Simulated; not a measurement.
# Al_Si in SiC (F-43m), charge 0, part 2 of 2

How does the lattice of SiC (F-43m) respond to Al_Si at charge 0, and which states lie at the filling edge? The model is a cell of 54 host atoms with 1 Si taken out and 1 Al put in.

Plane-wave PAW DFT, r2SCAN; relaxation and single points of a defect supercell.

So far: The structure; Relaxation, r2SCAN.

### 3. Levels and charges at this geometry

Level of this step: plane-wave PAW DFT, r2SCAN; single point of a neutral defect supercell on the structure relaxed with r2SCAN; PAW set soft_1.

This run also reports how far each state near the gap is spread, and the spin density at the nuclei.

q0_M1.point/input.yaml

```yaml
crystal:
  checkpoint: "../q0_M1.relax.run"
  host: checkpoint
basis:
  ecutwfc: 500
  xc_grid: 2
hamiltonian:
  xc: r2scan
  pseudopotentials: { kind: paw, paw: { folder: soft_1 } }
kpoints:
  mp_grid: { grid: [2, 2, 2], shift: [0.5, 0.5, 0.5] }
magnetization:
  spin_polarized: true
  initial_magnetization: 1
  spin_locking: { lock_magnetization: hard }
scf:
  occupations: { method: fixed }
  max_iter: 100
output:
  forces: true
  eigenvalues: true
  charged_corrections:
    epsilon: 7.06
    static_epsilon: 10.43
    defect_position: [0.333333, 0.666667, 0.666667]
  eigenstates: { localisation: true }
  populations: true
  efg: {}
  band_densities: [{ bands: [v1, v1] }, { bands: [c1, c1] }]
  write_density: true
  write_potential: true
  volumetric_format: npy
checkpoint:
  read: "../q0_M1.relax.run"
  write: "../q0_M1.point.run"
  compress: false
  write_wavefunctions: false
  write_every: 100000
```

Started as:

```sh
> dft run input.yaml --threads 4 --pin off --max-ram 7536MiB --backend cpu --events-out ev --progress --plain --runs-dir out
```

Numbers of over 12 decimals in the logs are rounded to 6 here.

The log of the run:

```text
[...]
crystal.checkpoint: the structure is that of <dir>, a `relax` run, at its step 6: its result, under r2scan at a charge of 0 e; 54 atoms read, 0 with a starting moment; crystal.structure_sha256 for this input is
[...]
Crystal: 54 atoms, lattice volume = 558.142 Å³
Basis set: ecut = 500 eV, 14163 PW (Γ), exchange–correlation on 144×144×144 points (8 copies of the dense FFT grid, shifted against one another)
Bands: 162, of which v1, the nominal top of the filled ones, is band 108 counted from 1 (107 counted from 0)
Symmetry: 1 space group operations
[...]
k-points: 4 of 8 (time reversal used)
[...]
Stability of the state it starts from, as read at its close in the collinear treatment: not read, because the mixer in use, unlike msr1, does not test its closes by its own steps (another_mixer); its run was given moments
Starting moments: Σ|m| = 1 μB on 54 of 54 sites; this step starts from the density that it was given
[...]
SCF iter   1: F=—  HF=-23965.431309 eV  |F-HF|=—  |Δ(HF+E_count)|=         —  Δρ=3.14e-7 (↑2.48e-7 ↓3.14e-7)  dr2=2.05e-9  dr2_τ=6.03e-12  dr2_m=1.61e-11  M=1.000 μB ∫|m|=1.150 μB  β_m=1.20  ethr=3.00e-12  ⟨swp⟩=3.5  Hψ=3050  notcnv=0
[...]
SCF iter   2: F=-23965.431309 eV  HF=-23965.431309 eV  |F-HF|=1.31e-10  |Δ(HF+E_count)|=  1.53e-10  Δρ=2.06e-7 (↑2.01e-7 ↓2.06e-7)  dr2=9.48e-10  dr2_τ=3.42e-12  dr2_m=6.01e-13  M=1.000 μB ∫|m|=1.150 μB  ethr=1.00e-12  ⟨swp⟩=6.1  Hψ=5370  notcnv=0
SCF 1 converged in 2 iterations: F = -23965.431309 eV  dr2 = 9.48e-10
[...]
this state was not tested for a lower state beside it, because the mixer in use, unlike msr1, does not test its closes by its own steps (another_mixer; see scf.mixing.algorithm and scf.lower_state_search)
SCF converged after 2 iterations
Magnetization: 1.0000 μB (108.0000 up, 107.0000 down)
Absolute magnetization: 1.1534 μB (∫|ρ↑−ρ↓|, with the PAW one-centre terms)
[...]
Per-site moments (μB) at R_I (Å): [(0.000176917, 0.777910), (0.013262, 0.778289), (0.000118033, 0.777403), [... 51 left out ...]
Free energy (F): -23965.431309 eV
[...]
Internal energy: -23965.431309 eV  (E = F + TS)
E sigma→0 (E₀):  -23965.431309 eV
Fermi energy:    9.397884 (↑ 9.268649, ↓ 9.397884) eV
[...]
--- Forces (eV/Å), atoms counted from 1 ---
  atom   1  Si     0.00378829     0.00131878     0.00066623
  atom   2  C      0.00212305     0.00015346    -0.00056104
  [... 15 atoms left out ...]
  atom  18  C     -0.00122152    -0.00600015     0.00452316
  [... 2 atoms left out ...]
  atom  21  Si     0.00660766     0.00890742    -0.00728915
  [... 1 atom left out ...]
  atom  23  Si     0.00227058     0.00034838     0.00554060
  [... 6 atoms left out ...]
  atom  30  C      0.00088751    -0.00865248     0.00650573
  [... 3 atoms left out ...]
  atom  34  C     -0.00453553    -0.01069858     0.00960936
  atom  35  Al    -0.00807051     0.00232983    -0.01133221
  atom  36  C      0.00093099    -0.00407595     0.01004966
  [... 10 atoms left out ...]
  atom  47  Si    -0.00547608     0.00190922     0.00245754
  [... 3 atoms left out ...]
  atom  51  Si     0.00523146     0.00065881    -0.00655201
  [... 1 atom left out ...]
  atom  53  Si     0.00457918     0.00556344     0.00671545
  [... 1 atom left out ...]
  max |Σ_I F_I| component: 4.14e-3 eV/Å
--- PAW observables at the nuclei: V_zz in 10²¹ V/m², potentials from the cell's mean, atoms counted from 1 ---
  [... 34 lines on atoms farther from the defect left out ...]
  atom  18  C  V_zz =    -0.522858   η = 0.6437   by run symmetry: allowed
            electrostatic potential = -418.860557 V   contact ρ = 865.791524 e/Å³   contact ρ_s (e/Å³): all electrons +0.080810, valence +0.178950
  [... 4 lines on atoms farther from the defect left out ...]
  atom  21  Si V_zz =    -0.773812   η = 0.1509   by run symmetry: allowed
[...]
atom  23  Si V_zz =    -0.849097   η = 0.7862   by run symmetry: allowed
[...]
atom  30  C  V_zz =    -0.472915   η = 0.6531   by run symmetry: allowed
[...]
atom  34  C  V_zz =    -0.809195   η = 0.3982   by run symmetry: allowed
[...]
atom  35  Al V_zz =    -1.225621   η = 0.7079   by run symmetry: allowed
[...]
atom  36  C  V_zz =    -1.450980   η = 0.1100   by run symmetry: allowed
[...]
atom  47  Si V_zz =    -0.824863   η = 0.6227   by run symmetry: allowed
[...]
atom  51  Si V_zz =    -0.787810   η = 0.2179   by run symmetry: allowed
[...]
atom  53  Si V_zz =    -0.867028   η = 0.7832   by run symmetry: allowed
[...]
--- Band table (eV; the first three rows and the last of 8) ---
[...]
[... further k-points left out ...]
--- Löwdin populations: 54 sites ---
  site symbol       q [e]    m [muB]
     0     Si      2.9489    -0.0025
     1      C      4.9627     0.0212
  [... 15 atoms left out ...]
    17      C      5.0069     0.1380
  [... 2 atoms left out ...]
    20     Si      2.9419    -0.0049
  [... 1 atom left out ...]
    22     Si      2.9399    -0.0026
  [... 6 atoms left out ...]
    29      C      5.0036     0.1458
  [... 3 atoms left out ...]
    33      C      5.0224     0.1012
    34     Al      2.0829     0.0131
    35      C      5.0489     0.0380
  [... 10 atoms left out ...]
    46     Si      2.9430    -0.0072
  [... 3 atoms left out ...]
    50     Si      2.9415    -0.0050
  [... 1 atom left out ...]
    52     Si      2.9397    -0.0027
  [... 1 atom left out ...]
  spilling = 0.009968 (of n_electrons = 215.000000)
--- Band densities, each state counted as filled ---
  window                                       electrons  max residual (eV)  cut levels
  bands: [v1, v1]                    1.000000 + 1.000000             4.6e-6           0
  bands: [c1, c1]                    1.000000 + 1.000000             1.5e-5           0
```

The job ended after 64 s (4 threads of Intel Xeon Platinum 8259CL at 2.50GHz (Skylake/Cascade Lake), shared host; peak memory 2.8 GiB; 3.9 min of CPU time).

From eigenstates.tsv, first k-point; energies on the run's zero. The participation number counts the atoms that a state is spread over, of 54; bands count from 0.

| spin | band | energy (eV) | occupation | participation | largest share on | share |
| --- | --- | --- | --- | --- | --- | --- |
| down | 101 | 8.593 | 1.00 | 33.3 | C12 | 0.07 |
| down | 102 | 8.607 | 1.00 | 33.1 | C16 | 0.06 |
| down | 103 | 8.776 | 1.00 | 13.3 | C36 | 0.22 |
| down | 104 | 8.903 | 1.00 | 28.5 | C34 | 0.10 |
| down | 105 | 8.925 | 1.00 | 28.9 | C30 | 0.08 |
| down | 106 | 9.398 | 1.00 | 20.6 | C34 | 0.14 |
| down | 107 | 9.446 | 0.00 | 18.6 | C30 | 0.14 |
| down | 108 | 12.217 | 0.00 | 49.7 | Si7 | 0.03 |
| down | 109 | 12.218 | 0.00 | 49.8 | Si3 | 0.03 |
| down | 110 | 12.220 | 0.00 | 49.8 | Si41 | 0.03 |
| down | 111 | 12.974 | 0.00 | 50.8 | Si41 | 0.03 |
| up | 102 | 8.536 | 1.00 | 33.0 | C12 | 0.07 |
| up | 103 | 8.730 | 1.00 | 13.9 | C36 | 0.21 |
| up | 104 | 8.783 | 1.00 | 26.5 | C30 | 0.10 |
| up | 105 | 8.800 | 1.00 | 25.7 | C34 | 0.12 |
| up | 106 | 9.254 | 1.00 | 31.7 | C30 | 0.08 |
| up | 107 | 9.269 | 1.00 | 29.4 | C34 | 0.10 |
| up | 108 | 12.210 | 0.00 | 49.7 | Si3 | 0.03 |
| up | 109 | 12.211 | 0.00 | 49.7 | Si11 | 0.03 |
| up | 110 | 12.214 | 0.00 | 49.7 | Si19 | 0.03 |
| up | 111 | 12.964 | 0.00 | 50.9 | Si23 | 0.03 |
| up | 112 | 12.968 | 0.00 | 50.8 | Si41 | 0.03 |

Valence electrons by atom (Löwdin), nearest atoms first, with the excess over far atoms of the same element, which can also hold differences between inequivalent host sites (the log counts sites from 0):

| atom | distance from the centre (Å) | electrons | excess |
| --- | --- | --- | --- |
| Al35 | 0.01 | 2.083 | - |
| C36 | 1.96 | 5.049 | 0.089 |
| C34 | 1.97 | 5.022 | 0.062 |
| C18 | 1.98 | 5.007 | 0.047 |
| C30 | 1.98 | 5.004 | 0.044 |
| Si53 | 3.07 | 2.940 | -0.008 |
| Si23 | 3.07 | 2.940 | -0.008 |
| Si51 | 3.08 | 2.942 | -0.006 |

The largest moments in the atoms' spheres: C30 0.09, C18 0.08, C34 0.06, C42 0.05, C20 0.04, C50 0.04 μB.

Isotropic hyperfine couplings from the contact spin densities (Fermi contact term with core polarisation, no dipolar part), the largest:

```
atom  isotope  distance from the centre (Å)  contact spin density (e/Å³)  A (MHz)
Al35     27Al                          0.01                      -0.0985    -17.0
Si47     29Si                          3.08                       -0.116     15.3
 Si5     29Si                          3.08                       -0.113     14.8
 C30      13C                          1.98                       0.0862     14.4
Si25     29Si                          3.08                       -0.109     14.4
Si13     29Si                          3.08                       -0.104     13.7
Si29     29Si                          3.08                       -0.103     13.6
 C18      13C                          1.98                       0.0808     13.5
Si17     29Si                          3.08                      -0.0995     13.1
Si37     29Si                          5.33                      -0.0981     12.9
```

Spin density in the ac plane at fractional y = 0.667, through the centre, with atoms of Si and Al within 0.45 Å of it.

Ten even steps from '_' (-0.19 × 1e-2 e/Å³) to '@' (4.06 × 1e-2 e/Å³), each cell a mean:
```
____________________________________________________
____________________________________________________
....______________......____________....____________
....::::..________....::..__________........________
__..--**++::..______..::::..________....--::..______
____--@@@@++::________..::::..__________::==::..____
____..++%%**--..________..::::..________..::--::____
______..--==::..____________....__________........__
________......______________________________________
__________________....______________________________
________________..::--::..__________________________
__....__________..--++++::____________..____________
____....__________::++**==..__________......________
______......________..--==::..__________......______
________....__________..::::::..__________......____
________________________........____________________
____________________________________________________
____________________________________..______________
__________________......__________........__________
__....____________..::::..________..::::..__________
____......__________..--::..________..::::::..______
______......__________..::::..________..::==--..____
________....____________..::..__________..----::..__
__________________________....____________......____
```
Columns run along a (9.2 Å), rows up along c (9.2 Å). Atoms in or near the plane, at fractional coordinates: Si at (0.00, 0.00), Si at (0.00, 0.33), Si at (0.00, 0.67), Si at (0.33, 0.00), Si at (0.33, 0.33), Al at (0.33, 0.67), Si at (0.67, 0.00), Si at (0.67, 0.33), Si at (0.66, 0.67).

Valence density in the ac plane at fractional y = 0.667, through the centre, with atoms of Si and Al within 0.45 Å of it. It is the smooth field of the valence electrons, not physical close to the nuclei.

Ten even steps from '_' (0.58 × 1e-1 e/Å³) to '@' (9.80 × 1e-1 e/Å³), each cell a mean:
```
....::::....::::......::::....::::....::::....::::..
------::..____..::------..____..::------::..____..::
++**++--..____..::++**++::..____..--++**==..______::
==####++::..____::==####++::..__..--**##**--..__..::
==##@@%%++::....::==##@@%%++--::::--**@@@@**==::..::
++##@@%%**==::....--**%%@@##++--::--**%%@@@@**==::::
--**##**++==::____..==********==..::==########++--..
..::====----::______..------==--..__::==========--..
....::::......________........::::....::::::..::::..
------::..______........______..::------::..____..::
==**++--..______..------..______..--++**==..______::
==**##++--..__..::==++++--::..__..--**##**--..____..
==##@@%%++--::..::==##%%##==::..::--**@@@@**==::..::
==##@@@@%%**==::--++##@@@@##++--::--**%%@@@@**==::::
--++######**++::..--**######**==..::==**####**++--..
..::==========::....--++========..__::==========--..
....::::....::::....::::::::::::::....::::::..::::..
------::..____..::----::..____..::------::..____..::
==**++--..____..::++**==::..____..--++**==..______::
==**##++--..__..::++####==::..__..--**##**--..____..
==##@@%%++--....::++%%@@##++::..::--**@@@@**==::..::
==##@@@@%%**==::--++%%@@@@##++--::--**%%@@@@**==::::
--++######**++::..--**######**==..::==**######**--..
..::==========::__..--==========..__::==========--..
```
Columns run along a (9.2 Å), rows up along c (9.2 Å). Atoms in or near the plane, at fractional coordinates: Si at (0.00, 0.00), Si at (0.00, 0.33), Si at (0.00, 0.67), Si at (0.33, 0.00), Si at (0.33, 0.33), Al at (0.33, 0.67), Si at (0.67, 0.00), Si at (0.67, 0.33), Si at (0.66, 0.67).

Electrostatic potential energy in the ac plane at fractional y = 0.667, through the centre, with atoms of Si and Al within 0.45 Å of it. With pseudopotentials it is smooth inside the atoms' cores, unlike the true potential.

Ten even steps from '_' (-25 eV) to '@' (11 eV), each cell a mean:
```
==....##@@@@##::..==__--%%@@@@**__::::__**@@@@%%==__
..__::##@@@@@@##--____==%%@@@@@@**::__..**@@@@@@%%==
##**##%%@@@@@@@@%%##**##@@@@@@@@@@%%****%%@@@@@@@@@@
@@%%%%@@@@@@@@@@@@@@%%%%@@@@@@@@@@@@%%%%%%@@@@@@@@@@
@@##**##@@@@%%%%%%@@%%**##@@@@%%%%@@%%**++%%@@%%%%%%
++##****%%%%**++**##%%****%%##==::==####++**%%**--::
..--##%%%%%%++##%%****%%%%%%**..__..::**##%%%%++__..
**..==%%@@@@**##@@@@**##@@@@%%::::**::::%%@@@@**__==
--__::##@@@@##**%%@@##++%%@@@@**..::::__**@@@@%%==__
..__--##@@@@@@##****++++%%@@@@@@**::__..**@@@@@@%%==
##**##%%@@@@@@@@%%##**##@@@@@@@@@@%%****%%@@@@@@@@@@
@@%%%%%%@@@@@@@@@@@@%%%%@@@@@@@@@@@@%%%%%%@@@@@@@@@@
@@%%++**%%@@%%%%%%@@%%**%%@@@@%%%%@@%%**++%%@@%%%%%%
++##**++##%%++----**##****%%##==::==####++**%%**----
..--####%%%%--__....++####%%##..__..::**##%%%%++____
**..==%%@@%%==__++==..**@@@@%%::::**::::%%@@@@**__--
==....##@@@@##::..--__==%%@@@@**..--::__**@@@@%%==__
..__::##@@@@@@##--____==%%@@@@@@++::__..**@@@@@@%%==
##**##%%@@@@@@@@%%##**##%%@@@@@@@@%%****%%@@@@@@@@@@
@@%%%%%%@@@@@@@@@@@@%%%%@@@@@@@@@@@@%%%%%%@@@@@@@@@@
@@%%++**%%@@%%%%%%@@##++##@@@@%%%%@@%%**++%%@@%%%%%%
**##**++##%%++--==**##++++%%##==::==####++**%%**----
__--####%%%%--____..++####%%**..____::**##%%%%++____
**__==%%@@%%==__++==__**@@@@%%::::**::::%%@@@@**__==
```
Columns run along a (9.2 Å; values clipped at the 3rd and 97th percentile), rows up along c (9.2 Å). Atoms in or near the plane, at fractional coordinates: Si at (0.00, 0.00), Si at (0.00, 0.33), Si at (0.00, 0.67), Si at (0.33, 0.00), Si at (0.33, 0.33), Al at (0.33, 0.67), Si at (0.67, 0.00), Si at (0.67, 0.33), Si at (0.66, 0.67).

From the caveats of place-levels on the r2SCAN run of this state at a 2×2×2 shifted mesh, each cut to its opening words:

- charge 0 (1 μB): filled levels lie above empty ones at the fixed electron count
- charge 0 (1 μB): flagged: stability check not made

### 4. Results

* charge: 0
* total moment: 1.00 μB, locked in the input
* energy gained in the first finished relaxation of this state as set up: 2.21 eV, from the randomly displaced start
* largest displacement from the ideal sites: 0.09 Å
* neighbours of Al35: C 1.95, C 1.97, C 1.98, C 1.99, Si 3.06, Si 3.07, Si 3.07, Si 3.07, Si 3.07, Si 3.07, Si 3.08, Si 3.08, Si 3.08, Si 3.09 Å
* move of Al35 off its site: 0.01 Å
* states at the filling edge: highest filled above lowest empty
* largest moment in an atom's sphere: 0.09 μB on C30; 1 other comes within a tenth of that

What this shows: At charge 0 the cell relaxes by 2.21 eV from its start (a figure that depends in part on that start) in its first finished relaxation; after the last one (r2SCAN) atoms stand up to 0.09 Å from the ideal sites. place-levels (r2SCAN) holds charge 0 at 1 μB, and puts (+1/0) at -0.03 eV (with band filling) and (0/−1) at 0.19 eV above the valence top, with a gap of 1.71 eV. The energy fell by 2.206 eV from the randomly displaced start; against the sites as typed, C30 ends farthest off, by 0.09 Å, once the mean shift is taken out. Under r2SCAN at a 2×2×2 shifted mesh, the highest filled level lies above the lowest empty one, over k-points or spin channels, which fixed occupations don't describe. Under r2SCAN the spin or a carrier reads as spread out; as far as it is, those hyperfine couplings shrink as the cell grows and aren't those of a centre alone. What this leaves open: r2SCAN makes the gap too small and tends to spread out bound carriers.

[Logs are printed without paths, hosts, clocks, repeated set-up lines and the standing remarks that a program may print on its own settings, such as how far it seeks lower states.]

[Hosts, paths, dates, database ids (printed as entryN), source tags and the programs' standing remarks are cut or masked in the printed files.]

[A defect's name tells the site on which it was built; relaxed atoms can leave that site.]

[For some hosts the program warned that the k-mesh of the response run may be too coarse for force constants and the static dielectric constant; such warnings are not shown here.]
